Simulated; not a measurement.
# vanadium_B in BN (F-43m), charge 0

How does the lattice of BN (F-43m) respond to vanadium_B at charge 0, and which states lie at the filling edge? The model is a cell of 64 host atoms with 1 B taken out and 1 V put in.

Main program and level: unnamed code; plane-wave PAW DFT, PBE; relaxation and single points of a defect supercell.

### 1. The starting structure

The cell holds 64 atoms: 31 B, 32 N and 1 V. Its edges and angles: a = 7.249 Å, b = 7.249 Å, c = 7.249 Å, α = 90.0°, β = 90.0°, γ = 90.0°. It derives from BN (space group F-43m). Nearest the centre at fractional (0.500, 0.500, 0.500): V57 at 0.00 Å, N8 at 1.57 Å, N46 at 1.57 Å, N31 at 1.57 Å, N53 at 1.57 Å, B42 at 2.56 Å, B28 at 2.56 Å, B27 at 2.56 Å.

Structure file:

```xyz
64
Lattice="7.2493 0.0000 0.0000 0.0000 0.0000 -7.2493 0.0000 7.2493 0.0000" Properties=species:S:1:pos:R:3 pbc="T T T"
B     0.0000    0.0000    0.0000
B     0.0000    1.8123   -1.8123
B     1.8123    1.8123    0.0000
B     1.8123    0.0000   -1.8123
N     0.9062    2.7185   -0.9062
N     0.9062    0.9062   -2.7185
N     2.7185    0.9062   -0.9062
N     2.7185    2.7185   -2.7185
B     0.0000    3.6247    0.0000
B     0.0000    5.4370   -1.8123
B     1.8123    5.4370    0.0000
B     1.8123    3.6247   -1.8123
N     0.9062    6.3432   -0.9062
N     0.9062    4.5308   -2.7185
N     2.7185    4.5308   -0.9062
N     2.7185    6.3432   -2.7185
B     0.0000    0.0000   -3.6247
B     0.0000    1.8123   -5.4370
B     1.8123    1.8123   -3.6247
B     1.8123    0.0000   -5.4370
N     0.9062    2.7185   -4.5308
N     0.9062    0.9062   -6.3432
N     2.7185    0.9062   -4.5308
N     2.7185    2.7185   -6.3432
B     0.0000    3.6247   -3.6247
B     0.0000    5.4370   -5.4370
B     1.8123    5.4370   -3.6247
B     1.8123    3.6247   -5.4370
N     0.9062    6.3432   -4.5308
N     0.9062    4.5308   -6.3432
N     2.7185    4.5308   -4.5308
N     2.7185    6.3432   -6.3432
B     3.6247    0.0000    0.0000
B     3.6247    1.8123   -1.8123
B     5.4370    1.8123    0.0000
B     5.4370    0.0000   -1.8123
N     4.5308    2.7185   -0.9062
N     4.5308    0.9062   -2.7185
N     6.3432    0.9062   -0.9062
N     6.3432    2.7185   -2.7185
B     3.6247    3.6247    0.0000
B     3.6247    5.4370   -1.8123
B     5.4370    5.4370    0.0000
B     5.4370    3.6247   -1.8123
N     4.5308    6.3432   -0.9062
N     4.5308    4.5308   -2.7185
N     6.3432    4.5308   -0.9062
N     6.3432    6.3432   -2.7185
B     3.6247    0.0000   -3.6247
B     3.6247    1.8123   -5.4370
B     5.4370    1.8123   -3.6247
B     5.4370    0.0000   -5.4370
N     4.5308    2.7185   -4.5308
N     4.5308    0.9062   -6.3432
N     6.3432    0.9062   -4.5308
N     6.3432    2.7185   -6.3432
V     3.6247    3.6247   -3.6247
B     3.6247    5.4370   -5.4370
B     5.4370    5.4370   -3.6247
B     5.4370    3.6247   -5.4370
N     4.5308    6.3432   -4.5308
N     4.5308    4.5308   -6.3432
N     6.3432    4.5308   -4.5308
N     6.3432    6.3432   -6.3432
```

Screening for the image-charge correction: ε∞ = 4.61, ε0 = 6.97, from a response run on this crystal (DFPT, PBE) at that run's own cell.

The cell's shortest repeat is 7.2 Å.

Spin is on, and the cell's moment is fixed at 2 μB.

### 2. Geometry, PBE

Each atom starts 0.05 Å or so off its site in a random direction: a symmetric start keeps its symmetry, and would miss off-centre moves and Jahn–Teller distortions. Forces are taken at the zone centre alone. The moment is locked at 2 μB to get this spin state; other moments, where tried, are runs of their own.

Input file q0_M2.relax_smeared/input.yaml:

```yaml
crystal:
  lattice:
    - [7.24934979, 0.0, 0.0]
    - [0.0, 0.0, -7.24934979]
    - [0.0, 7.24934979, 0.0]
  atoms:
    - { symbol: B, position: [0.0, 0.0, 0.0] }
    - { symbol: B, position: [0.0, 0.25, 0.25] }
    - { symbol: B, position: [0.25, 0.0, 0.25] }
    - { symbol: B, position: [0.25, 0.25, 0.0] }
    - { symbol: "N", position: [0.125, 0.125, 0.375] }
    - { symbol: "N", position: [0.125, 0.375, 0.125] }
    - { symbol: "N", position: [0.375, 0.125, 0.125] }
    - { symbol: "N", position: [0.375, 0.375, 0.375] }
    - { symbol: B, position: [0.0, 0.0, 0.5] }
    - { symbol: B, position: [0.0, 0.25, 0.75] }
    - { symbol: B, position: [0.25, 0.0, 0.75] }
    - { symbol: B, position: [0.25, 0.25, 0.5] }
    - { symbol: "N", position: [0.125, 0.125, 0.875] }
    - { symbol: "N", position: [0.125, 0.375, 0.625] }
    - { symbol: "N", position: [0.375, 0.125, 0.625] }
    - { symbol: "N", position: [0.375, 0.375, 0.875] }
    - { symbol: B, position: [0.0, 0.5, 0.0] }
    - { symbol: B, position: [0.0, 0.75, 0.25] }
    - { symbol: B, position: [0.25, 0.5, 0.25] }
    - { symbol: B, position: [0.25, 0.75, 0.0] }
    - { symbol: "N", position: [0.125, 0.625, 0.375] }
    - { symbol: "N", position: [0.125, 0.875, 0.125] }
    - { symbol: "N", position: [0.375, 0.625, 0.125] }
    - { symbol: "N", position: [0.375, 0.875, 0.375] }
    - { symbol: B, position: [0.0, 0.5, 0.5] }
    - { symbol: B, position: [0.0, 0.75, 0.75] }
    - { symbol: B, position: [0.25, 0.5, 0.75] }
    - { symbol: B, position: [0.25, 0.75, 0.5] }
    - { symbol: "N", position: [0.125, 0.625, 0.875] }
    - { symbol: "N", position: [0.125, 0.875, 0.625] }
    - { symbol: "N", position: [0.375, 0.625, 0.625] }
    - { symbol: "N", position: [0.375, 0.875, 0.875] }
    - { symbol: B, position: [0.5, 0.0, 0.0] }
    - { symbol: B, position: [0.5, 0.25, 0.25] }
    - { symbol: B, position: [0.75, 0.0, 0.25] }
    - { symbol: B, position: [0.75, 0.25, 0.0] }
    - { symbol: "N", position: [0.625, 0.125, 0.375] }
    - { symbol: "N", position: [0.625, 0.375, 0.125] }
    - { symbol: "N", position: [0.875, 0.125, 0.125] }
    - { symbol: "N", position: [0.875, 0.375, 0.375] }
    - { symbol: B, position: [0.5, 0.0, 0.5] }
    - { symbol: B, position: [0.5, 0.25, 0.75] }
    - { symbol: B, position: [0.75, 0.0, 0.75] }
    - { symbol: B, position: [0.75, 0.25, 0.5] }
    - { symbol: "N", position: [0.625, 0.125, 0.875] }
    - { symbol: "N", position: [0.625, 0.375, 0.625] }
    - { symbol: "N", position: [0.875, 0.125, 0.625] }
    - { symbol: "N", position: [0.875, 0.375, 0.875] }
    - { symbol: B, position: [0.5, 0.5, 0.0] }
    - { symbol: B, position: [0.5, 0.75, 0.25] }
    - { symbol: B, position: [0.75, 0.5, 0.25] }
    - { symbol: B, position: [0.75, 0.75, 0.0] }
    - { symbol: "N", position: [0.625, 0.625, 0.375] }
    - { symbol: "N", position: [0.625, 0.875, 0.125] }
    - { symbol: "N", position: [0.875, 0.625, 0.125] }
    - { symbol: "N", position: [0.875, 0.875, 0.375] }
    - { symbol: V, position: [0.5, 0.5, 0.5], spin: 2.0 }
    - { symbol: B, position: [0.5, 0.75, 0.75] }
    - { symbol: B, position: [0.75, 0.5, 0.75] }
    - { symbol: B, position: [0.75, 0.75, 0.5] }
    - { symbol: "N", position: [0.625, 0.625, 0.875] }
    - { symbol: "N", position: [0.625, 0.875, 0.625] }
    - { symbol: "N", position: [0.875, 0.625, 0.625] }
    - { symbol: "N", position: [0.875, 0.875, 0.875] }
  host:
    repeats: [2, 2, 2]
    atoms:
      - { symbol: B, position: [0.0, 0.0, 0.0] }
      - { symbol: B, position: [0.0, 0.5, 0.5] }
      # ... 6 more atoms of the perfect host
basis:
  ecutwfc: 420
  xc_grid: 2
hamiltonian:
  xc: pbe
kpoints:
  mp_grid: { grid: [1, 1, 1] }
magnetization:
  spin_polarized: true
  initial_magnetization: 2
  spin_locking: { lock_magnetization: hard }
scf:
  occupations: { method: fermi_dirac, width: 0.01 }
  max_iter: 60
output:
  forces: true
  charged_corrections:
    epsilon: 4.61
    static_epsilon: 6.97
    defect_position: [0.5, 0.5, 0.5]
relax:
  f_tol: 0.01
  max_steps: 80
  random_displacement: { amplitude: 0.05, seed: 5162 }
checkpoint:
  write: "../q0_M2.relax_smeared.run"
  compress: false
  write_wavefunctions: true
  write_every: 100000
```

Launch:

```
> dft run input.yaml --threads 4 --pin off --max-ram 9420MiB --backend cpu --events-out ev --progress --plain --runs-dir out
```

Numbers of over 12 decimals in the logs are rounded to 6 here.

The log of the run:

```text
[... repeated set-up lines and file paths are left out, and long positions are rounded to six places ...]
Engine: dft, aarch64-unknown-linux-gnu
Pseudopotentials: kind: paw
Pseudopotential: B, paw, valence charge 3, recommended cutoff 420 eV (normal), B.paw
Pseudopotential: N, paw, valence charge 5, recommended cutoff 420 eV (normal), N.paw
Pseudopotential: V, paw, valence charge 13, recommended cutoff 420 eV (normal), V.paw
Functional definition: PBE
  parameter kappa = 0.804
  parameter beta = 0.066725
  exchange = pbe_x(kappa = kappa, mu = beta*pi^2/3)
  correlation = pbe_c(beta = beta)
Crystal: 64 atoms, lattice volume = 380.976 Å³
Basis set: ecut = 420 eV, 7441 PW (Γ), exchange–correlation on 100×100×100 points (8 copies of the dense FFT grid, shifted against one another)
Bands: 198, of which v1, the nominal top of the filled ones, is band 133 counted from 1 (132 counted from 0)
Symmetry: 1 space group operations
k-points: 1
Non-local potential: B, projectors of the file, l = 0: 2, l = 1: 2, l = 2: 1
Non-local potential: N, projectors of the file, l = 0: 2, l = 1: 2, l = 2: 1
Non-local potential: V, projectors of the file, l = 0: 3, l = 1: 2, l = 2: 3, l = 3: 1
PAW form: soft (Blöchl's): semilocal exchange-correlation on the pseudo side does not see the compensation charge
PAW one-centre angular grid: B, 110 points (default); XC on 64 Gauss nodes
PAW one-centre angular grid: N, 110 points (default); XC on 64 Gauss nodes
PAW one-centre angular grid: V, 590 points (default); XC on 64 Gauss nodes
Initial density: superposition of atomic densities (chi_scale 0.1, normalization cell, long waves kept (reshape's long-wave potential 0.25 eV rms))
Starting moments: Σ|m| = 2 μB on 1 of 64 sites
Initial wavefunctions: pseudopotential atomic-orbital guess
Functional: x = pbe(κ = 0.804, μ = 0.219515), c = pbe(β = 0.066725)
SCF iter   1: F=—  HF=-20105.260793 eV  |F-HF|=—  |Δ(HF+E_count)|=         —  Δρ=7.99e-2 (↑7.92e-2 ↓7.99e-2)  dr2=8.76e1  dr2_m=2.25e-1  M=2.000 μB ∫|m|=2.109 μB  β_m=0.30  ethr=3.10e-3  ⟨swp⟩=6.0  Hψ=1487  notcnv=0  defer=103
preconditioner: auto → Resta (q_TF=auto, 2.570 Å⁻¹)  ε∞=4.0  [insulator: Δε(μ)=1.085 eV  Ē_g=17.752 eV  σ=0.010 eV  W_gap=1.00  n_scr=92 (ndim 8)  ℏωp=30.6 eV  f_vac=0.000  D(μ)=0.00/eV (n_scr^D=0)  ε∞_Penn≈4.0]
spin=Collinear: Resta preconditioning applied to the charge; magnetization (m = ρ↑ − ρ↓) channel mixes plain (no charge-response kernel on spin).
SCF iter   2: F=—  HF=-20091.804131 eV  |F-HF|=—  |Δ(HF+E_count)|=    1.35e1  Δρ=4.92e-2 (↑4.81e-2 ↓4.92e-2)  dr2=3.27e1  dr2_m=1.16e-1  M=2.000 μB ∫|m|=2.133 μB  β_m=0.51  ethr=3.10e-3  ⟨swp⟩=3.0  Hψ=742  notcnv=0  defer=119
SCF iter   3: F=—  HF=-20089.933539 eV  |F-HF|=—  |Δ(HF+E_count)|=    1.87e0  Δρ=1.52e-2 (↑1.48e-2 ↓1.52e-2)  dr2=2.36e0  dr2_m=4.52e-2  M=2.000 μB ∫|m|=2.193 μB  β_m=0.67  ethr=3.10e-3  ⟨swp⟩=3.0  Hψ=718  notcnv=0  defer=117
SCF iter   4: F=—  HF=-20090.159425 eV  |F-HF|=—  |Δ(HF+E_count)|=   2.26e-1  Δρ=3.29e-3 (↑2.54e-3 ↓3.29e-3)  dr2=1.35e-1  dr2_m=2.00e-3  M=2.000 μB ∫|m|=2.182 μB  β_m=0.68  ethr=8.86e-4  ⟨swp⟩=3.5  Hψ=736  notcnv=0  defer=117
SCF iter   5: F=—  HF=-20090.159239 eV  |F-HF|=—  |Δ(HF+E_count)|=         —  Δρ=3.52e-3 (↑3.52e-3 ↓1.11e-3)  dr2=5.27e-2  dr2_m=9.11e-3  M=2.000 μB ∫|m|=2.175 μB  β_m=0.68  ethr=5.07e-5  ⟨swp⟩=4.5  Hψ=725  notcnv=0  defer=116
Mixer restart at iter 5: flushing history
SCF iter   6: F=—  HF=-20090.182064 eV  |F-HF|=—  |Δ(HF+E_count)|=   2.28e-2  Δρ=7.74e-4 (↑7.74e-4 ↓5.84e-4)  dr2=4.65e-3  dr2_m=1.08e-4  M=2.000 μB ∫|m|=2.181 μB  β_m=0.63  ethr=1.98e-5  ⟨swp⟩=4.0  Hψ=694  notcnv=0  defer=116
SCF iter   7: F=—  HF=-20090.180399 eV  |F-HF|=—  |Δ(HF+E_count)|=   1.67e-3  Δρ=7.06e-4 (↑7.06e-4 ↓2.58e-4)  dr2=2.77e-3  dr2_m=3.37e-4  M=2.000 μB ∫|m|=2.179 μB  β_m=0.71  ethr=1.75e-6  ⟨swp⟩=3.0  Hψ=719  notcnv=0  defer=116
SCF iter   8: F=—  HF=-20090.181506 eV  |F-HF|=—  |Δ(HF+E_count)|=   1.11e-3  Δρ=2.14e-4 (↑2.14e-4 ↓1.11e-4)  dr2=2.05e-4  dr2_m=3.30e-5  M=2.000 μB ∫|m|=2.180 μB  β_m=0.75  ethr=1.04e-6  ⟨swp⟩=2.5  Hψ=677  notcnv=0  defer=116
SCF iter   9: F=—  HF=-20090.181689 eV  |F-HF|=—  |Δ(HF+E_count)|=   1.83e-4  Δρ=4.11e-5 (↑4.11e-5 ↓3.96e-5)  dr2=9.64e-6  dr2_m=1.29e-6  M=2.000 μB ∫|m|=2.180 μB  β_m=0.87  ethr=7.71e-8  ⟨swp⟩=2.5  Hψ=677  notcnv=0  defer=116
SCF iter  10: F=—  HF=-20090.181709 eV  |F-HF|=—  |Δ(HF+E_count)|=   1.93e-5  Δρ=1.36e-5 (↑1.36e-5 ↓1.22e-5)  dr2=1.57e-6  dr2_m=4.89e-8  M=2.000 μB ∫|m|=2.180 μB  β_m=0.74  ethr=3.62e-9  ⟨swp⟩=2.0  Hψ=654  notcnv=0  defer=116
SCF iter  11: F=-20090.181710 eV  HF=-20090.181710 eV  |F-HF|=7.05e-8  |Δ(HF+E_count)|=   9.62e-7  Δρ=4.41e-6 (↑4.41e-6 ↓1.60e-6)  dr2=1.35e-7  dr2_m=1.08e-8  M=2.000 μB ∫|m|=2.180 μB  ethr=5.90e-10  ⟨swp⟩=2.0  Hψ=1065  notcnv=0
SCF 1 converged in 11 iterations: F = -20090.181710 eV  dr2 = 1.35e-7
  greatest PAW one-centre occupation: 1.005 electrons in one spin orbital (limit 2), on the V atom at site 56 (counted from 0), in its partial waves of l = 1
relax step   1: F+E_penalty+E_count = -20090.18170962 eV  Δ(F+E_penalty+E_count) = +0.000e0 eV  max|allowed force component| = 1.268e1 eV/Å  Δτ_max = 0.0000 Å  (11 SCF iters, dr2 threshold 2.50e-6 eV, accepted)
[... the SCF cycles and remarks between the steps are left out from here to the last step ...]
relax step   2: F+E_penalty+E_count = -20098.36933654 eV  Δ(F+E_penalty+E_count) = -8.188e0 eV  max|allowed force component| = 5.724e0 eV/Å  Δτ_max = 0.1496 Å  (8 SCF iters, dr2 threshold 1.00e-4 eV, accepted)
relax step   3: F+E_penalty+E_count = -20100.95893186 eV  Δ(F+E_penalty+E_count) = -2.590e0 eV  max|allowed force component| = 4.710e-1 eV/Å  Δτ_max = 0.1813 Å  (7 SCF iters, dr2 threshold 1.00e-4 eV, accepted)
relax step   4: F+E_penalty+E_count = -20100.99094475 eV  Δ(F+E_penalty+E_count) = -3.201e-2 eV  max|allowed force component| = 2.357e-2 eV/Å  Δτ_max = 0.0194 Å  (7 SCF iters, dr2 threshold 1.39e-5 eV, accepted)
SCF iter   1: F=—  HF=-20100.991096 eV  |F-HF|=—  |Δ(HF+E_count)|=         —  Δρ=7.01e-5 (↑7.01e-5 ↓6.43e-5)  dr2=6.03e-5  dr2_m=6.80e-7  M=2.000 μB ∫|m|=2.194 μB  β_m=0.65  ethr=2.44e-7  ⟨swp⟩=4.0  Hψ=913  notcnv=0  defer=119
SCF iter   2: F=—  HF=-20100.991068 eV  |F-HF|=—  |Δ(HF+E_count)|=   2.80e-5  Δρ=2.63e-5 (↑2.63e-5 ↓2.36e-5)  dr2=5.39e-6  dr2_m=1.20e-7  M=2.000 μB ∫|m|=2.194 μB  β_m=0.50  ethr=2.27e-8  ⟨swp⟩=2.0  Hψ=720  notcnv=0  defer=119
SCF iter   3: F=—  HF=-20100.991071 eV  |F-HF|=—  |Δ(HF+E_count)|=   2.96e-6  Δρ=1.29e-5 (↑1.29e-5 ↓1.23e-5)  dr2=1.35e-6  dr2_m=2.37e-8  M=2.000 μB ∫|m|=2.194 μB  β_m=0.69  ethr=2.03e-9  ⟨swp⟩=2.0  Hψ=660  notcnv=0  defer=119
SCF iter   4: F=—  HF=-20100.991075 eV  |F-HF|=—  |Δ(HF+E_count)|=   3.62e-6  Δρ=4.93e-6 (↑4.29e-6 ↓4.93e-6)  dr2=4.94e-7  dr2_m=2.18e-9  M=2.000 μB ∫|m|=2.194 μB  β_m=0.85  ethr=5.09e-10  ⟨swp⟩=2.0  Hψ=662  notcnv=0  defer=119
SCF iter   5: F=—  HF=-20100.991076 eV  |F-HF|=—  |Δ(HF+E_count)|=   1.05e-6  Δρ=2.17e-6 (↑2.17e-6 ↓1.59e-6)  dr2=4.24e-8  dr2_m=3.75e-9  M=2.000 μB ∫|m|=2.194 μB  β_m=0.92  ethr=1.86e-10  ⟨swp⟩=2.5  Hψ=674  notcnv=0  defer=119
SCF iter   6: F=-20100.991076 eV  HF=-20100.991076 eV  |F-HF|=1.25e-8  |Δ(HF+E_count)|=   8.11e-9  Δρ=1.11e-6 (↑1.11e-6 ↓9.65e-7)  dr2=1.50e-8  dr2_m=8.14e-11  M=2.000 μB ∫|m|=2.194 μB  ethr=1.59e-11  ⟨swp⟩=2.0  Hψ=1199  notcnv=0
SCF 5 converged in 6 iterations: F = -20100.991076 eV  dr2 = 1.50e-8
relax step   5: F+E_penalty+E_count = -20100.99107587 eV  Δ(F+E_penalty+E_count) = -1.311e-4 eV  max|allowed force component| = 1.232e-3 eV/Å  Δτ_max = 0.0009 Å  (6 SCF iters, accepted)
NSCF: frozen V_eff on 1 k-points
the band table was solved once a step of the walk had ended and its energy, with any forces and stress, was formed, with the checks that follow a solve (2063 applications of the Hamiltonian). They found nothing against the state; [...]
SCF converged after 6 iterations
Stability checked in part: among states of this total moment the steps that led to this state did not find it unstable. No probe was made; neither looks for a lower state of another moment (fixed_total_moment; see scf.lower_state_search)
Magnetization: 2.0000 μB (134.0000 up, 132.0000 down)
Absolute magnetization: 2.1961 μB (∫|ρ↑−ρ↓|, with the PAW one-centre terms)
Spin contamination: 0.0091 ħ² per cell (⟨S²⟩ above its minimum at these occupations)
Per-site moments (μB) at R_I (Å): [(-6.201983914369196e-6, 0.647141), (0.000141173, 0.643427), (0.000141329, 0.643419), [... 61 left out ...]
Free energy (F): -20100.991076 eV
Harris-Foulkes:  -20100.991076 eV  (|F-HF|=1.25e-8)
Internal energy: -20100.991076 eV  (E = F + TS)
E sigma→0 (E₀):  -20100.991076 eV
Fermi energy:    14.757776 (↑ 14.757776, ↓ 13.520784) eV
--- Per-component energies (eV) ---
  E_band       = 736.929753
  E_kinetic    = 6260.198516
  E_local      = -6921.619386  (includes V_loc(G=0)·N_el)
  E_nonlocal   = 1763.208215
  E_hartree    = 2206.364368
  E_xc         = -3093.297771
  E_vxc        = -3852.779326  (∫ρ·V_xc dr)
  E_paw        = -7649.049625  (= ΣΔE_a)
  E_vpaw       = -924.809958  (= ΣTr[D̂ρ^β])
  E_aug_tail   = 0.003556  (compensation charges beyond the density's cutoff)
  E_ewald      = -12666.798948
  E_smearing   = -0.000000  (= −TS)
  E_closure    = 0.000000  (closes the sum)
  Σ components = -20100.991076   (vs F -20100.991076, Δ=0.00e0)
--- Forces (eV/Å), atoms counted from 1 ---
  atom   1  B      0.00000203    -0.00033443     0.00012771
  atom   2  B     -0.00004036    -0.00013037     0.00035626
  [... 5 atoms left out ...]
  atom   8  N     -0.00061196    -0.00037491     0.00060406
  [... 3 atoms left out ...]
  atom  12  B      0.00012858    -0.00052149    -0.00064402
  [... 6 atoms left out ...]
  atom  19  B      0.00040975     0.00097725     0.00061784
  [... 7 atoms left out ...]
  atom  27  B     -0.00034557    -0.00023536    -0.00056381
  [... 3 atoms left out ...]
  atom  31  N     -0.00123241     0.00001764    -0.00048864
  [... 10 atoms left out ...]
  atom  42  B      0.00022146    -0.00002097     0.00046055
  [... 1 atom left out ...]
  atom  44  B     -0.00042355     0.00067880    -0.00060483
  [... 1 atom left out ...]
  atom  46  N      0.00077196    -0.00010512     0.00051005
  [... 6 atoms left out ...]
  atom  53  N      0.00096164    -0.00036479    -0.00045810
  [... 3 atoms left out ...]
  atom  57  V      0.00059435     0.00054927     0.00047130
  [... 7 atoms left out ...]
  max |Σ_I F_I| component: 3.74e-5 eV/Å
--- Band table (eV) ---
  k-point 0 ↑: bands = ["-50.3786", "-24.5005", "-24.5005", "-24.5004", [... 190 left out ...] "23.6199", "23.8523", "24.0242", "24.0242"]
  k-point 0 ↓: bands = ["-48.6642", "-22.8273", "-22.8272", "-22.8269", [... 190 left out ...] "23.6275", "23.9252", "24.0365", "24.0365"]
--- Relaxed structure (5 steps of the walk, 5 accepted, 0 SCFs on fresh bases) ---
  F+E_penalty+E_count = -20100.99107587 eV   max|allowed force component| = 1.232e-3 eV/Å
  atoms:
    - { symbol: B, position: [0.000201, -0.000429, -6.03396276494845e-5] }
    - { symbol: B, position: [-0.000794, 0.248880, 0.249246] }
    [... 5 atoms left out ...]
    - { symbol: N, position: [0.354914, 0.354287, 0.354650] }
    [... 3 atoms left out ...]
    - { symbol: B, position: [0.245426, 0.244792, 0.497039] }
    [... 6 atoms left out ...]
    - { symbol: B, position: [0.245422, 0.496675, 0.245156] }
    [... 7 atoms left out ...]
    - { symbol: B, position: [0.245430, 0.502467, 0.754716] }
    [... 3 atoms left out ...]
    - { symbol: N, position: [0.354919, 0.644856, 0.645227] }
    [... 10 atoms left out ...]
    - { symbol: B, position: [0.503098, 0.244800, 0.754712] }
    [... 1 atom left out ...]
    - { symbol: B, position: [0.754973, 0.244797, 0.502836] }
    [... 1 atom left out ...]
    - { symbol: N, position: [0.645477, 0.354296, 0.645219] }
    [... 6 atoms left out ...]
    - { symbol: N, position: [0.645483, 0.644854, 0.354652] }
    [... 3 atoms left out ...]
    - { symbol: V, position: [0.500189, 0.499578, 0.499930] }
    [... 7 atoms left out ...]
```

The job ended after 21 s (4 threads of Arm Neoverse V2, shared host; peak memory 0.8 GiB; 78 s of CPU time).

Step by step:

| step | energy less that of the first step (eV) | largest force component (eV/Å) |
| --- | --- | --- |
| 1 | 0.0000 | 12.6786 |
| 2 | -8.1876 | 5.7242 |
| 3 | -10.7772 | 0.4710 |
| 4 | -10.8092 | 0.0236 |
| 5 | -10.8094 | 0.0012 |

The atoms that moved most (Å, from the sites as typed, ahead of the random displacement, the mean shift of all atoms taken out):

| atom | dx | dy | dz | length |
| --- | --- | --- | --- | --- |
| N8 | -0.147 | -0.147 | 0.147 | 0.255 |
| N31 | -0.147 | 0.147 | -0.147 | 0.255 |
| N53 | 0.147 | -0.147 | -0.147 | 0.255 |
| N46 | 0.147 | 0.147 | 0.147 | 0.255 |
| B19 | -0.035 | -0.035 | 0.021 | 0.053 |
| B58 | -0.021 | 0.035 | -0.035 | 0.053 |
| B28 | -0.035 | 0.021 | -0.035 | 0.053 |
| B12 | -0.035 | -0.021 | 0.035 | 0.053 |

The largest force component ends at 0.0012 eV/Å, within the tolerance of 0.01 eV/Å. The energy fell by 10.81 eV, counted from the randomly displaced start.

Neighbours of V57 at the end:

| atom | distance (Å) |
| --- | --- |
| N8 | 1.824 |
| N31 | 1.824 |
| N53 | 1.824 |
| N46 | 1.824 |
| B28 | 2.612 |
| B50 | 2.612 |
| B19 | 2.612 |
| B27 | 2.612 |
| B34 | 2.612 |
| B12 | 2.612 |
| B60 | 2.612 |
| B51 | 2.612 |
| B58 | 2.612 |
| B42 | 2.612 |
| B44 | 2.612 |
| B59 | 2.612 |

(Part 1 of 2 ends here.)

[Logs are printed without paths, hosts, clocks, repeated set-up lines and the standing remarks that a program may print on its own settings, such as how far it seeks lower states.]

[Hosts, paths, dates, database ids (printed as entryN), source tags and the programs' standing remarks are cut or masked in the printed files.]

[A defect's name tells the site on which it was built; relaxed atoms can leave that site.]

[For some hosts the program warned that the k-mesh of the response run may be too coarse for force constants and the static dielectric constant; such warnings are not shown here.]
